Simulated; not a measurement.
**Magnetic state of Fe3Si from several starts**

A self-consistent run ends on one state, which hangs on the start. Several orders of Fe3Si are therefore started and their energies compared.

Program: an electronic-structure code. Level of theory: PBEsol; plane-wave spin-polarised DFT, collinear, default PAW files, self-consistent single point. Results are calculated unless marked as measured.

## (1) Set-up

Symmetry: P4/mmm, No. 123, tetragonal system. The conventional cell has a = 2.836 Å, b = 2.836 Å, c = 5.507 Å, α = 90.00°, β = 90.00°, γ = 90.00°. Nearest to Fe lie 4 Si at 2.41 Å and 5 Fe at 2.46 to 2.67 Å. Nearest to Fe lie 8 Fe at 2.46 Å and 2 Si at 2.75 Å. Nearest to Si lie 10 Fe at 2.41 to 2.75 Å. Farther neighbours are not listed.

As a file:

```cif
data_structure
_symmetry_space_group_name_H-M 'P4/mmm'
_symmetry_Int_Tables_number 123
_cell_length_a 2.8356
_cell_length_b 2.8356
_cell_length_c 5.5070
_cell_angle_alpha 90.000
_cell_angle_beta 90.000
_cell_angle_gamma 90.000
_cell_volume 44.28
loop_
_atom_site_label
_atom_site_type_symbol
_atom_site_symmetry_multiplicity
_atom_site_Wyckoff_symbol
_atom_site_fract_x
_atom_site_fract_y
_atom_site_fract_z
_atom_site_occupancy
Fe1 Fe 2 h 0.50000 0.50000 0.75777 1
Fe2 Fe 1 b 0.00000 0.00000 0.50000 1
Si1 Si 1 a 0.00000 0.00000 0.00000 1
```

## (2) Run 1 (ferro +++)

The first start has every moment pointing the same way.

Contents of input.yaml:

```yaml
crystal:
  lattice:
    - [2.835638, 0.0, 0.0]
    - [0.0, 2.835638, 0.0]
    - [0.0, 0.0, 5.507041]
  atoms:
    - { symbol: Fe, position: [0.5, 0.5, 0.757765], spin: 2.8 }
    - { symbol: Fe, position: [0.0, 0.0, 0.5], spin: 2.8 }
    - { symbol: Fe, position: [0.5, 0.5, 0.242235], spin: 2.8 }
    - { symbol: Si, position: [0.0, 0.0, 0.0] }
magnetization:
  spin_polarized: true
kpoints:
  mp_grid: { grid: [12, 12, 6] }
hamiltonian:
  xc: pbesol
scf:
  occupations: { method: fermi_dirac, width: 0.15 }
  lower_state_search: "off"
checkpoint:
  write: ground.run
  compress: false
  write_wavefunctions: false
  write_every: 100000
```

The run is started by

```sh
> dft run input.yaml --threads 2 --pin off --max-ram 5120MiB --backend cpu --events-out ev --progress --plain --runs-dir out
```

Numbers of over 12 decimals in the logs are rounded to 6 here.

The program printed:

```text
Engine: dft, aarch64-unknown-linux-gnu
Pseudopotentials: kind: paw
Pseudopotential: Fe, paw, valence charge 16, recommended cutoff 420 eV (normal), Fe.paw
Pseudopotential: Si, paw, valence charge 4, recommended cutoff 420 eV (normal), Si.paw
Functional definition: PBEsol
  exchange = pbesol_x
  correlation = pbesol_c
Crystal: 4 atoms, lattice volume = 44.281 Å³
Basis set: ecut = 420 eV, 871 PW (Γ)
Bands: 37, of which v1, the nominal top of the filled ones, is band 26 counted from 1 (25 counted from 0)
Symmetry: 16 space group operations
Space group: P4/mmm (ITA 123), of the structure as read, at distance tolerance 3.5e-5 Å
Magnetic group: BNS 123.339 (UNI 999), of the structure as read, at distance tolerance 3.5e-5 Å
k-points: 112 of 864
Non-local potential: Fe, projectors of the file, l = 0: 3, l = 1: 2, l = 2: 3, l = 3: 1
Non-local potential: Si, projectors of the file, l = 0: 2, l = 1: 2, l = 2: 2
PAW form: soft (Blöchl's): semilocal exchange-correlation on the pseudo side does not see the compensation charge
PAW frozen core: Fe, regenerated for the run's functional, and the local potential with it (the file was generated under x = pbe(κ = 0.804, μ = 0.219515), c = pbe(β = 0.066725))
PAW frozen core: Si, regenerated for the run's functional, and the local potential with it (the file was generated under x = pbe(κ = 0.804, μ = 0.219515), c = pbe(β = 0.066725))
PAW one-centre angular grid: Fe, 590 points (default); XC on 64 Gauss nodes
PAW one-centre angular grid: Si, 110 points (default); XC on 64 Gauss nodes
Initial density: superposition of atomic densities (chi_scale 0.1, normalization cell)
Starting moments: Σ|m| = 8.4 μB on 3 of 4 sites
Initial wavefunctions: pseudopotential atomic-orbital guess
Functional: x = pbesol(κ = 0.804, μ = 0.123457), c = pbesol(β = 0.046)
iter 1 solved again at ethr=2.32e-3 eV; its pass at ethr=3.10e-3 eV (dr2=1.21e0 eV) is discarded
SCF iter   1: F=—  HF=-13968.896000 eV  |F-HF|=—  |Δ(HF+E_count)|=         —  Δρ=7.35e-2 (↑7.35e-2 ↓5.47e-2)  dr2=1.21e0  dr2_m=1.36e0  M=6.188 μB ∫|m|=6.466 μB  β_m=0.30  ethr=2.32e-3  ⟨swp⟩=1.0  Hψ=39706  notcnv=0
preconditioner: auto → Kerker (q_TF=auto, 2.802 Å⁻¹)  [metal: Δε(μ)=0.001 eV  Ē_g=8.354 eV  σ=0.150 eV  W_gap=0.00  n_scr=16 (ndim 8)  ℏωp=29.5 eV  f_vac=0.000  D(μ)=3.72/eV (n_scr^D=46)]
spin=Collinear: Kerker preconditioning applied to the charge; magnetization (m = ρ↑ − ρ↓) channel mixes plain (no charge-response kernel on spin).
SCF iter   2: F=—  HF=-13969.041782 eV  |F-HF|=—  |Δ(HF+E_count)|=   1.46e-1  Δρ=5.65e-2 (↑5.65e-2 ↓3.72e-2)  dr2=8.69e-1  dr2_m=7.77e-1  M=6.042 μB ∫|m|=6.369 μB  β_m=0.30  ethr=2.32e-3  ⟨swp⟩=2.0  Hψ=10218  notcnv=0
SCF iter   3: F=—  HF=-13969.138977 eV  |F-HF|=—  |Δ(HF+E_count)|=   9.72e-2  Δρ=4.84e-2 (↑4.13e-2 ↓4.84e-2)  dr2=6.39e-1  dr2_m=6.87e-1  M=5.840 μB ∫|m|=6.222 μB  β_m=0.30  ethr=1.67e-3  ⟨swp⟩=2.0  Hψ=10855  notcnv=0  defer=105
SCF iter   4: F=—  HF=-13969.099453 eV  |F-HF|=—  |Δ(HF+E_count)|=   3.95e-2  Δρ=3.32e-2 (↑3.32e-2 ↓2.75e-2)  dr2=1.73e-1  dr2_m=3.51e-1  M=5.773 μB ∫|m|=6.173 μB  β_m=0.30  ethr=1.23e-3  ⟨swp⟩=2.2  Hψ=12182  notcnv=0  defer=228
SCF iter   5: F=—  HF=-13969.144995 eV  |F-HF|=—  |Δ(HF+E_count)|=   4.55e-2  Δρ=2.86e-2 (↑2.51e-2 ↓2.86e-2)  dr2=7.10e-3  dr2_m=2.90e-1  M=5.663 μB ∫|m|=6.091 μB  β_m=0.30  ethr=3.33e-4  ⟨swp⟩=2.0  Hψ=12429  notcnv=0  defer=283
SCF iter   6: F=—  HF=-13969.183536 eV  |F-HF|=—  |Δ(HF+E_count)|=   3.85e-2  Δρ=2.56e-2 (↑2.17e-2 ↓2.56e-2)  dr2=1.22e-2  dr2_m=2.26e-1  M=5.567 μB ∫|m|=6.009 μB  β_m=0.30  ethr=1.36e-5  ⟨swp⟩=2.0  Hψ=10700  notcnv=0  defer=294
SCF iter   7: F=—  HF=-13969.209373 eV  |F-HF|=—  |Δ(HF+E_count)|=   2.58e-2  Δρ=2.07e-2 (↑1.97e-2 ↓2.07e-2)  dr2=2.81e-3  dr2_m=1.65e-1  M=5.490 μB ∫|m|=5.939 μB  β_m=0.30  ethr=1.36e-5  ⟨swp⟩=1.5  Hψ=9127  notcnv=0  defer=296
SCF iter   8: F=—  HF=-13969.228053 eV  |F-HF|=—  |Δ(HF+E_count)|=   1.87e-2  Δρ=1.79e-2 (↑1.71e-2 ↓1.79e-2)  dr2=1.59e-3  dr2_m=1.24e-1  M=5.421 μB ∫|m|=5.874 μB  β_m=0.30  ethr=5.41e-6  ⟨swp⟩=2.2  Hψ=11291  notcnv=0  defer=298
SCF iter   9: F=—  HF=-13969.241050 eV  |F-HF|=—  |Δ(HF+E_count)|=   1.30e-2  Δρ=1.52e-2 (↑1.52e-2 ↓1.51e-2)  dr2=2.22e-4  dr2_m=9.34e-2  M=5.361 μB ∫|m|=5.815 μB  β_m=0.30  ethr=3.06e-6  ⟨swp⟩=2.3  Hψ=11561  notcnv=0  defer=298
[...]
spin-set hold released at iteration 12 (site moments contracting): the magnetisation degrees of freedom join the quasi-Newton model from the next iteration; the mixer history was flushed
[...]
SCF iter  14: F=—  HF=-13969.284963 eV  |F-HF|=—  |Δ(HF+E_count)|=   1.74e-2  Δρ=2.10e-2 (↑6.31e-3 ↓2.10e-2)  dr2=2.39e-1  dr2_m=4.90e-2  M=5.080 μB ∫|m|=5.525 μB  β_m=0.12  ethr=4.27e-7  ⟨swp⟩=3.0  Hψ=18304  notcnv=0  defer=296  recentre
SCF iter  15: F=—  HF=-13969.271926 eV  |F-HF|=—  |Δ(HF+E_count)|=   1.30e-2  Δρ=9.29e-3 (↑9.29e-3 ↓7.40e-3)  dr2=1.39e-3  dr2_m=2.80e-2  M=5.122 μB ∫|m|=5.559 μB  β_m=0.25  ethr=4.27e-7  ⟨swp⟩=2.9  Hψ=17647  notcnv=0  defer=299
SCF iter  16: F=—  HF=-13969.282499 eV  |F-HF|=—  |Δ(HF+E_count)|=   1.06e-2  Δρ=4.37e-3 (↑4.37e-3 ↓3.87e-3)  dr2=6.00e-4  dr2_m=6.62e-3  M=4.950 μB ∫|m|=5.364 μB  β_m=0.44  ethr=4.27e-7  ⟨swp⟩=2.8  Hψ=16053  notcnv=0  defer=301
SCF iter  17: F=—  HF=-13969.286156 eV  |F-HF|=—  |Δ(HF+E_count)|=   3.66e-3  Δρ=9.72e-4 (↑9.72e-4 ↓9.71e-4)  dr2=3.07e-4  dr2_m=2.91e-4  M=4.776 μB ∫|m|=5.161 μB  β_m=0.72  ethr=4.27e-7  ⟨swp⟩=2.8  Hψ=15830  notcnv=0  defer=302
SCF iter  18: F=—  HF=-13969.286396 eV  |F-HF|=—  |Δ(HF+E_count)|=   2.40e-4  Δρ=8.54e-4 (↑2.01e-4 ↓8.54e-4)  dr2=3.43e-4  dr2_m=7.76e-5  M=4.750 μB ∫|m|=5.126 μB  β_m=0.86  ethr=4.27e-7  ⟨swp⟩=2.1  Hψ=11520  notcnv=0  defer=303
SCF iter  19: F=—  HF=-13969.286406 eV  |F-HF|=—  |Δ(HF+E_count)|=   1.05e-5  Δρ=2.14e-4 (↑8.20e-5 ↓2.14e-4)  dr2=2.36e-5  dr2_m=5.01e-6  M=4.741 μB ∫|m|=5.112 μB  β_m=0.88  ethr=4.27e-7  ⟨swp⟩=1.6  Hψ=9956  notcnv=0  defer=303
SCF iter  20: F=—  HF=-13969.286404 eV  |F-HF|=—  |Δ(HF+E_count)|=   1.71e-6  Δρ=1.39e-4 (↑9.01e-5 ↓1.39e-4)  dr2=2.22e-5  dr2_m=2.91e-7  M=4.746 μB ∫|m|=5.117 μB  β_m=0.88  ethr=4.54e-8  ⟨swp⟩=2.0  Hψ=10411  notcnv=0  defer=303
SCF iter  21: F=—  HF=-13969.286403 eV  |F-HF|=—  |Δ(HF+E_count)|=   1.21e-6  Δρ=2.78e-5 (↑2.31e-5 ↓2.78e-5)  dr2=8.37e-7  dr2_m=3.21e-8  M=4.746 μB ∫|m|=5.117 μB  β_m=0.74  ethr=4.28e-8  ⟨swp⟩=1.0  Hψ=7981  notcnv=0  defer=303
SCF iter  22: F=—  HF=-13969.286403 eV  |F-HF|=—  |Δ(HF+E_count)|=   6.02e-8  Δρ=1.30e-5 (↑4.39e-6 ↓1.30e-5)  dr2=1.40e-7  dr2_m=1.30e-8  M=4.745 μB ∫|m|=5.117 μB  β_m=0.71  ethr=1.61e-9  ⟨swp⟩=1.4  Hψ=8481  notcnv=0  defer=303
SCF iter  23: F=-13969.286403 eV  HF=-13969.286403 eV  |F-HF|=8.37e-8  |Δ(HF+E_count)|=  8.08e-10  Δρ=9.14e-6 (↑4.23e-6 ↓9.14e-6)  dr2=8.51e-8  dr2_m=4.09e-9  M=4.745 μB ∫|m|=5.117 μB  ethr=1.92e-10  ⟨swp⟩=2.0  Hψ=14907  notcnv=0
SCF 1 converged in 23 iterations: F = -13969.286403 eV  dr2 = 8.51e-8
  greatest PAW one-centre occupation: 1.002 electrons in one spin orbital (limit 2), on the Fe atom at site 1 (counted from 0), in its partial waves of l = 1
SCF converged after 23 iterations
Magnetization: 4.7453 μB (28.3727 up, 23.6273 down)
Absolute magnetization: 5.1175 μB (∫|ρ↑−ρ↓|, with the PAW one-centre terms)
Spin contamination: 0.0932 ħ² per cell (⟨S²⟩ above its minimum at these occupations)
Per-site moments (μB) at R_I (Å): [(1.146518, 0.993429), (2.581314, 1.013396), (1.146518, 0.993429), (-0.051887, 0.993429)]
Free energy (F): -13969.286403 eV
Harris-Foulkes:  -13969.286403 eV  (|F-HF|=8.37e-8)
Internal energy: -13969.004449 eV  (E = F + TS)
E sigma→0 (E₀):  -13969.145426 eV
Entropy (-TS):   -0.281955 eV (-70.489 meV/atom)
Fermi energy:    17.875265 eV
--- Per-component energies (eV) ---
  E_band       = -622.176523
  E_kinetic    = 1104.966170
  E_local      = -7242.822274  (includes V_loc(G=0)·N_el)
  E_nonlocal   = 679.870863
  E_hartree    = 3117.655074
  E_xc         = -410.359461
  E_vxc        = -506.898576  (∫ρ·V_xc dr)
  E_paw        = -4502.146802  (= ΣΔE_a)
  E_vpaw       = -892.602388  (= ΣTr[D̂ρ^β])
  E_aug_tail   = 0.002539  (compensation charges beyond the density's cutoff)
  E_ewald      = -6716.739724
  E_core_change = 0.569166  (= ΣΔE_core)
  E_smearing   = -0.281955  (= −TS)
  E_closure    = 0.000000  (closes the sum)
  Σ components = -13969.286403   (vs F -13969.286403, Δ=0.00e0)
```

Elapsed: 20 s, on 2 threads of Arm Neoverse V1, shared host; peak memory 0.49 GiB; 38 s of CPU time.

Site moment by atom:

| atom | site moment (μB) |
| --- | --- |
| Fe1 | 1.15 |
| Fe2 | 2.58 |
| Fe3 | 1.15 |
| Si4 | -0.05 |

The run ends ferromagnetic, with moments up to 2.58 μB.

## (3) Start 2: antiferro q=(1/2,1/2,1/2) +−+−+−

Wavevectors q are in fractions of the reciprocal vectors of the first cell as typed.

Now an order with opposed moments, at the same cutoff and smearing.

The cell is doubled to 8 atoms to hold this order.

input.yaml, the sections that differ from step 2:

```yaml
crystal:
  lattice:
    - [5.671276, 0.0, 0.0]
    - [2.835638, 2.835638, 0.0]
    - [2.835638, 0.0, 5.507041]
  atoms:
    - { symbol: Fe, position: [0.6211175, 0.5, 0.757765], spin: 2.8 }
    - { symbol: Fe, position: [0.1211175, 0.5, 0.757765], spin: -2.8 }
    - { symbol: Fe, position: [0.75, 0.0, 0.5], spin: 2.8 }
    - { symbol: Fe, position: [0.25, 0.0, 0.5], spin: -2.8 }
    - { symbol: Fe, position: [0.8788825, 0.5, 0.242235], spin: 2.8 }
    - { symbol: Fe, position: [0.3788825, 0.5, 0.242235], spin: -2.8 }
    - { symbol: Si, position: [0.0, 0.0, 0.0] }
    - { symbol: Si, position: [0.5, 0.0, 0.0] }
kpoints:
  mp_grid: { grid: [12, 12, 12] }
# magnetization, hamiltonian, scf, checkpoint: as in step 2
```

The program printed:

```text
band count auto-derived: 74 (N_el = 104.0; filled up to band 52; 73 by the electrons, moments and atoms)
[...]
Crystal: 8 atoms, lattice volume = 88.563 Å³
Basis set: ecut = 420 eV, 1727 PW (Γ)
Bands: 74, of which v1, the nominal top of the filled ones, is band 52 counted from 1 (51 counted from 0)
Symmetry: 8 space group operations
[...]
k-points: 280 of 1728
[...]
Starting moments: Σ|m| = 16.8 μB on 6 of 8 sites
Starting magnetic order: antiferromagnet; a translation exchanges its spin sublattices: spin-degenerate at every k-point
[...]
SCF iter   1: F=—  HF=-27936.916216 eV  |F-HF|=—  |Δ(HF+E_count)|=         —  Δρ=9.06e-2 (↑9.06e-2 ↓9.06e-2)  dr2=3.74e0  dr2_m=5.43e0  M=0.000 μB ∫|m|=11.704 μB  β_m=0.30  ethr=3.10e-3  ⟨swp⟩=5.0  Hψ=73200  notcnv=0  defer=240
[...]
SCF iter  26: F=-27938.245457 eV  HF=-27938.245457 eV  |F-HF|=4.36e-8  |Δ(HF+E_count)|=   1.22e-7  Δρ=4.44e-6 (↑4.44e-6 ↓4.44e-6)  dr2=5.16e-8  dr2_m=9.22e-10  M=0.000 μB ∫|m|=5.646 μB  ethr=9.62e-11  ⟨swp⟩=2.0  Hψ=47672  notcnv=0
SCF 1 converged in 26 iterations: F = -27938.245457 eV  dr2 = 5.16e-8
[...]
SCF converged after 26 iterations
Magnetization: 0.0000 μB (52.0000 up, 52.0000 down)
Absolute magnetization: 5.8098 μB (∫|ρ↑−ρ↓|, with the PAW one-centre terms)
[...]
Per-site moments (μB) at R_I (Å): [(-1.4372666644107212e-5, 0.993429), (1.4372666644195322e-5, 0.993429), (2.525573, 1.013396), (-2.525573, 1.013396), (-1.4372666644088338e-5, 0.993429), (1.4372666643922377e-5, 0.993429), (-1.4983987594609425e-16, 0.993429), (1.498398759460944e-16, 0.993429)]
Free energy (F): -27938.245457 eV
[...]
Internal energy: -27937.628659 eV  (E = F + TS)
E sigma→0 (E₀):  -27937.937058 eV
Entropy (-TS):   -0.616798 eV (-77.100 meV/atom)
Fermi energy:    17.991251 eV
[...]
```

Wall time 2.5 min (2 threads); peak memory 1.9 GiB; 4.9 min of CPU time.

Site moment by atom:

| atom | site moment (μB) |
| --- | --- |
| Fe1 | 0.00 |
| Fe2 | 0.00 |
| Fe3 | 2.53 |
| Fe4 | -2.53 |
| Fe5 | 0.00 |
| Fe6 | 0.00 |
| Si7 | 0.00 |
| Si8 | 0.00 |

The run ends antiferromagnetic, with moments up to 2.53 μB; some typed moments fell under 0.15 μB, 40.9 meV an atom above the first run in free energy.

## (4) Order 3, typed as antiferro q=(0,0,1/2) +−−++−

A self-consistent run from these starting moments shows which magnetic state they lead to.

This order needs a doubled cell of 8 atoms.

This run holds the same structure in another cell (a 5.671 → 2.836 Å, b 4.010 → 2.836 Å, c 6.194 → 11.014 Å, α 71.1 → 90.0°, β 62.8 → 90.0°, γ 45.0 → 90.0°).

input.yaml, the sections that differ from step 3:

```yaml
crystal:
  lattice:
    - [2.835638, 0.0, 0.0]
    - [0.0, 2.835638, 0.0]
    - [0.0, 0.0, 11.014082]
  atoms:
    - { symbol: Fe, position: [0.5, 0.5, 0.3788825], spin: 2.8 }
    - { symbol: Fe, position: [0.5, 0.5, 0.8788825], spin: -2.8 }
    - { symbol: Fe, position: [0.0, 0.0, 0.25], spin: -2.8 }
    - { symbol: Fe, position: [0.0, 0.0, 0.75], spin: 2.8 }
    - { symbol: Fe, position: [0.5, 0.5, 0.1211175], spin: 2.8 }
    - { symbol: Fe, position: [0.5, 0.5, 0.6211175], spin: -2.8 }
    - { symbol: Si, position: [0.0, 0.0, 0.0] }
    - { symbol: Si, position: [0.0, 0.0, 0.5] }
kpoints:
  mp_grid: { grid: [12, 12, 3] }
# magnetization, hamiltonian, scf, checkpoint: as in step 3
```

The program printed:

```text
[...]
Crystal: 8 atoms, lattice volume = 88.563 Å³
Basis set: ecut = 420 eV, 1745 PW (Γ)
Bands: 74, of which v1, the nominal top of the filled ones, is band 52 counted from 1 (51 counted from 0)
Symmetry: 16 space group operations
[...]
k-points: 56 of 432
[...]
Starting moments: Σ|m| = 16.8 μB on 6 of 8 sites
[...]
Per-site moments (μB) at R_I (Å): [(-1.210274, 0.993429), (1.210343, 0.993429), (-2.595590, 1.013396), (2.595579, 1.013396), (-1.210274, 0.993429), (1.210343, 0.993429), (-3.0414352809317992e-6, 0.993429), (-3.04143528027253e-6, 0.993429)]
Free energy (F): -27938.646266 eV
[...]
Internal energy: -27938.139611 eV  (E = F + TS)
E sigma→0 (E₀):  -27938.392939 eV
Entropy (-TS):   -0.506656 eV (-63.332 meV/atom)
Fermi energy:    17.905805 eV
[...]
[key lines of the parts left out:]
SCF converged after 42 iterations
Magnetization: 0.0001 μB (52.0001 up, 51.9999 down)
```

The job ended after 85 s (2 threads; peak memory 0.73 GiB).

Site moment by atom:

| atom | site moment (μB) |
| --- | --- |
| Fe1 | -1.21 |
| Fe2 | 1.21 |
| Fe3 | -2.60 |
| Fe4 | 2.60 |
| Fe5 | -1.21 |
| Fe6 | 1.21 |
| Si7 | 0.00 |
| Si8 | 0.00 |

The run ends antiferromagnetic, with moments up to 2.60 μB; some typed moments turned over, 9.18 meV an atom below the first run in free energy.

[end of part 1 of 2]

[Logs and program files are shortened in this print: banners, set-up blocks, solver, clock and traceback lines can be left out without a mark of their own.]

[Logs are printed without paths, hosts, clocks, repeated set-up lines and the standing remarks that a program may print on its own settings, such as how far it seeks lower states.]

[Hosts, paths, dates, database ids (printed as entryN), source tags and the programs' standing remarks are cut or masked in the printed files.]

[Where a cell is said to come from a database of computed structures, the database is the Materials Project.]
